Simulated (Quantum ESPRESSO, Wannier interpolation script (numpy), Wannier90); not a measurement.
# Ag: Hall response under strain, part 2 of 2

How sensitive is the Hall response of Ag to the lattice?

Quantum ESPRESSO and Wannier90; PBE, plane waves, spinors with spin–orbit coupling; Wannier interpolation.

So far. Step 2 (Self-consistent run, Quantum ESPRESSO): The run, held to time reversal, converged; its Fermi energy lies at 17.76 eV on this program's zero. Step 7 (The state with spin–orbit coupling, Quantum ESPRESSO): The run, held to time reversal, converged; its Fermi energy lies at 17.78 eV on this program's zero.

## Step 8: Subspace and localisation

Level of this step: PBE plane-wave DFT on spinors with spin-orbit coupling, PseudoDojo norm-conserving fully relativistic potentials; Wannier functions (Wannier90).

Wannier90 is run for this member, with up to 200 localisation steps.

w.win

```
num_wann = 18
num_bands = 38
exclude_bands = 1-8
dis_win_max = 52.95
dis_froz_max = 20.78
dis_num_iter = 200
dis_conv_tol = 1e-7
dis_mix_ratio = 0.8
num_iter = 200
conv_tol = 1e-6
conv_window = 4
num_print_cycles = 50
guiding_centres = true
spinors = true
spn_formatted = true
write_u_matrices = true
begin projections
f=0.000000,0.000000,0.000000:s;p;d
end projections
begin unit_cell_cart
ang
 0.00000000 2.08487299 1.96104000
 2.08487299 0.00000000 1.96104000
 2.08487299 2.08487299 0.00000000
end unit_cell_cart
begin atoms_frac
Ag 0.00000000 0.00000000 0.00000000
end atoms_frac
mp_grid = 6 6 6
begin kpoints
 0.0000000000 0.0000000000 0.0000000000
 0.0000000000 0.0000000000 0.1666666667
 0.0000000000 0.0000000000 0.3333333333
 ... (the rest of the uniform mesh)
end kpoints
```

On the command line:

```bash
$ OMP_NUM_THREADS=1 mpirun -n 8 wannier90.x w > wannier90.out
```

The log of the run:

```text
[excerpt: banners, tables of k-points and intermediate centres left out]
                                    SYSTEM
                                    ------
                              Lattice Vectors (Ang)
                    a_1     0.000000   2.084873   1.961040
                    a_2     2.084873   0.000000   1.961040
                    a_3     2.084873   2.084873   0.000000
                   Unit Cell Volume:      17.04809  (Ang^3)
                        Reciprocal-Space Vectors (Ang^-1)
                    b_1    -1.506851   1.506851   1.602003
[...]
 All done: wannier90 exiting
```

Read from the output:

```yaml
gauge_invariant_spread: 13.52 Å²
diagonal_spread: 2.87e-4 Å²
off_diagonal_spread: 8.484 Å²
total_spread: 22.00 Å²
```

Interpolated by postw90 (geninterp) along a path through the zone, the model misses the run's bands near the Fermi energy by 36 meV r.m.s. (60 meV at most).

## Step 9: Interpolation on dense meshes

The same sums are made on Wannier90's model.

berry.in

```
seed = w
model = wannier90
reduce_mesh = true
fermi_energy = 17.78488
temperature = 300
threads = 8
electrons = 11
meshes = 42 42 42  90 90 90  132 132 132
outer_window = 9.47 52.95
frozen_window = 9.47 20.78
broadening = 0.1
```

On the command line:

```bash
$ python berry.py berry.in
```

The log of the run:

```text
Wannier interpolation of Berry-phase quantities

 bands 38, functions 18, k-points 216 (6 6 6), neighbours 12
 states in the outer window: 26 to 36; frozen: 10 to 12
 subspace: Omega_I = 13.5156 A^2 [...]; least singular value of the projections 2.25e-01; [...]; share on the trial orbitals 0.9915
 total spread 22.0000 A^2
   n      centre (A)                     spread (A^2)
   1    0.0000    0.0000    0.0000     1.7018
   2    0.0000    0.0000    0.0000     1.7018
   3    0.0000    0.0000    0.0000     2.0849
   4    0.0000    0.0000    0.0000     2.0849
   5    0.0000    0.0000    0.0000     2.0471
   6    0.0000    0.0000    0.0000     2.0471
[...]
sums are averaged over 32 operations of the point group (16 with time reversal)
 Fermi level of the model for 11 electrons at 300 K: 17.4925 eV (-292 meV from the typed one)
 model ready after 4 s

 anomalous Hall conductivity at the Fermi level (S/cm)
   mesh            T = 0: yz          zx          xy    |  T: yz          zx          xy       seconds   points summed
   42   42   42          0.0         0.0         0.0  |         0.0         0.0         0.0       5.4     74088
   90   90   90          0.0         0.0         0.0  |         0.0         0.0         0.0       4.5     62208
  132  132  132          0.0         0.0         0.0  |         0.0         0.0         0.0      12.5    180144
 mesh 42 42 42: spin Hall z:xy x:yz y:zx      56.7      55.6      55.5; orbital    -531.6    -578.8    -561.5; Nernst   0.000   0.000   0.000
 mesh 90 90 90: spin Hall z:xy x:yz y:zx      56.7      55.6      55.6; orbital    -531.5    -578.6    -561.5; Nernst   0.000   0.000   0.000
 mesh 132 132 132: spin Hall z:xy x:yz y:zx      56.7      55.6      55.5; orbital    -531.5    -578.7    -561.5; Nernst   0.000   0.000   0.000
 largest part removed by the averaging on the shifted mesh 42 42 42 (noise of model and mesh): ahc 0, shc 0, ohc 2

 at the Fermi level, T = 300 K: states below 11.000, density of states 0.261 /eV a cell
[...]
plasma energies xx yy zz (eV):    9.159    9.159    9.040
[...]
spin Hall conductivity ((hbar/e) S/cm); rows current, columns field
   x         0.0        0.0        0.0
             0.0        0.0       55.6
             0.0      -55.5        0.0
   y         0.0        0.0      -55.6
             0.0        0.0        0.0
            55.5        0.0        0.0
   z         0.0       56.7        0.0
           -56.7        0.0        0.0
             0.0        0.0        0.0
 orbital (atom-centred) Hall conductivity ((hbar/e) S/cm); rows current, columns field
   x         0.0        0.0        0.0
             0.0        0.0     -578.7
             0.0      561.5        0.0
   y         0.0        0.0      578.7
             0.0        0.0        0.0
          -561.5        0.0        0.0
   z         0.0     -531.5        0.0
           531.5        0.0        0.0
             0.0        0.0        0.0
[...]
done after 27 s
```

Wall time 27 s (8 threads); peak memory 0.33 GiB.

The model's Fermi energy had to move by over 0.25 eV to hold the electrons, so its sums are not taken as properties.

Read from the output:

```
least singular value of the projections            : 0.2246
miss along the path near the Fermi energy, r.m.s.  : 0.0357 eV
miss along the path near the Fermi energy, largest : 0.06 eV
```

## Step 10: What came out

```yaml
comparison: none obtained
```

What this shows: Fewer than two runs gave values that stand (unstrained: the model's Fermi energy moved too far, axial strain -0.040: the model's Fermi energy moved too far, axial strain -0.020: the model's Fermi energy moved too far and axial strain +0.020: the model's Fermi energy moved too far), so the series gives no comparison.

[Logs and program files are shortened in this print: banners, set-up blocks, solver, clock and traceback lines can be left out without a mark of their own.]

[Logs are printed without paths, hosts, clocks, repeated set-up lines and the standing remarks that a program may print on its own settings, such as how far it seeks lower states.]

[Hosts, paths, dates, database ids (printed as entryN), source tags and the programs' standing remarks are cut or masked in the printed files.]

[Where a cell is said to come from a database of computed structures, the database is the Materials Project.]

[Lattice constants of own cells that a recipe calls measured were typed without a cited source.]

[This study's Quantum ESPRESSO runs used version 7.5.]
